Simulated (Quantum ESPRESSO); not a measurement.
The vibrational modes at Γ computed for LuAs, space group Fm-3m.

Level of theory: DFT LDA, scalar-relativistic, plane waves, JTH PAW pseudopotentials, in Quantum ESPRESSO 7.5. Settings: cutoff 40 Ry, 10×10×10 k-mesh, Marzari-Vanderbilt occupations, smearing width 0.02 Ry, acoustic sum rule “simple”.

Unit eigenvectors of the mass-weighted matrix after the sum rule; no LO-TO term. Modes at Γ, with each element's share of the kinetic energy:

| mode | frequency (cm⁻¹) | symmetry | Lu % | As % |
| --- | --- | --- | --- | --- |
| 1 | 0.0 | acoustic | 70 | 30 |
| 2 | 0.0 | acoustic | 70 | 30 |
| 3 | 0.0 | acoustic | 70 | 30 |
| 4 | 187.7 | T1u | 30 | 70 |
| 5 | 187.7 | T1u | 30 | 70 |
| 6 | 187.7 | T1u | 30 | 70 |

Displacements in mode 5 (187.7 cm⁻¹), the largest set to 1:
```
Lu1  0.00  0.00 -0.43
As2  0.00  0.00  1.00
```

Q: Read off the main features.

The highest mode in this list at Γ, 187.7 cm⁻¹, is mostly motion of As (70 % of the kinetic energy). 2 atoms give 6 modes, of which three are translations at zero and 3 are optical. In the optical mode the centre of mass rests, so As takes the share M(Lu)/(M(As) + M(Lu)) = 70 % of the kinetic energy.

Wall times in the study that this comes from, which may hold more runs than are used here (LDA, LuAs, 2 atoms, k-mesh 10×10×10, cutoff 40 Ry), on shared hosts:

| program | run | hardware | wall time |
| --- | --- | --- | --- |
| Quantum ESPRESSO's pw.x | SCF | 4 MPI ranks of Arm Neoverse V1 | 24 s |
| Quantum ESPRESSO's ph.x | phonons by linear response | 4 MPI ranks of Arm Neoverse V1 | 5.1 min |
| Quantum ESPRESSO's dynmat.x | zone-centre modes, IR and Raman | 1 thread of Arm Neoverse V1 | 0.48 s |

Each time is that of one step. Some steps read the files of earlier runs, which need not all be listed here.

[Host names and launcher messages were left out of these logs when they were recorded.]

[Logs are printed without paths, hosts, clocks, repeated set-up lines and the standing remarks that a program may print on its own settings, such as how far it seeks lower states.]

[Hosts, paths, dates, database ids (printed as entryN), source tags and the programs' standing remarks are cut or masked in the printed files.]
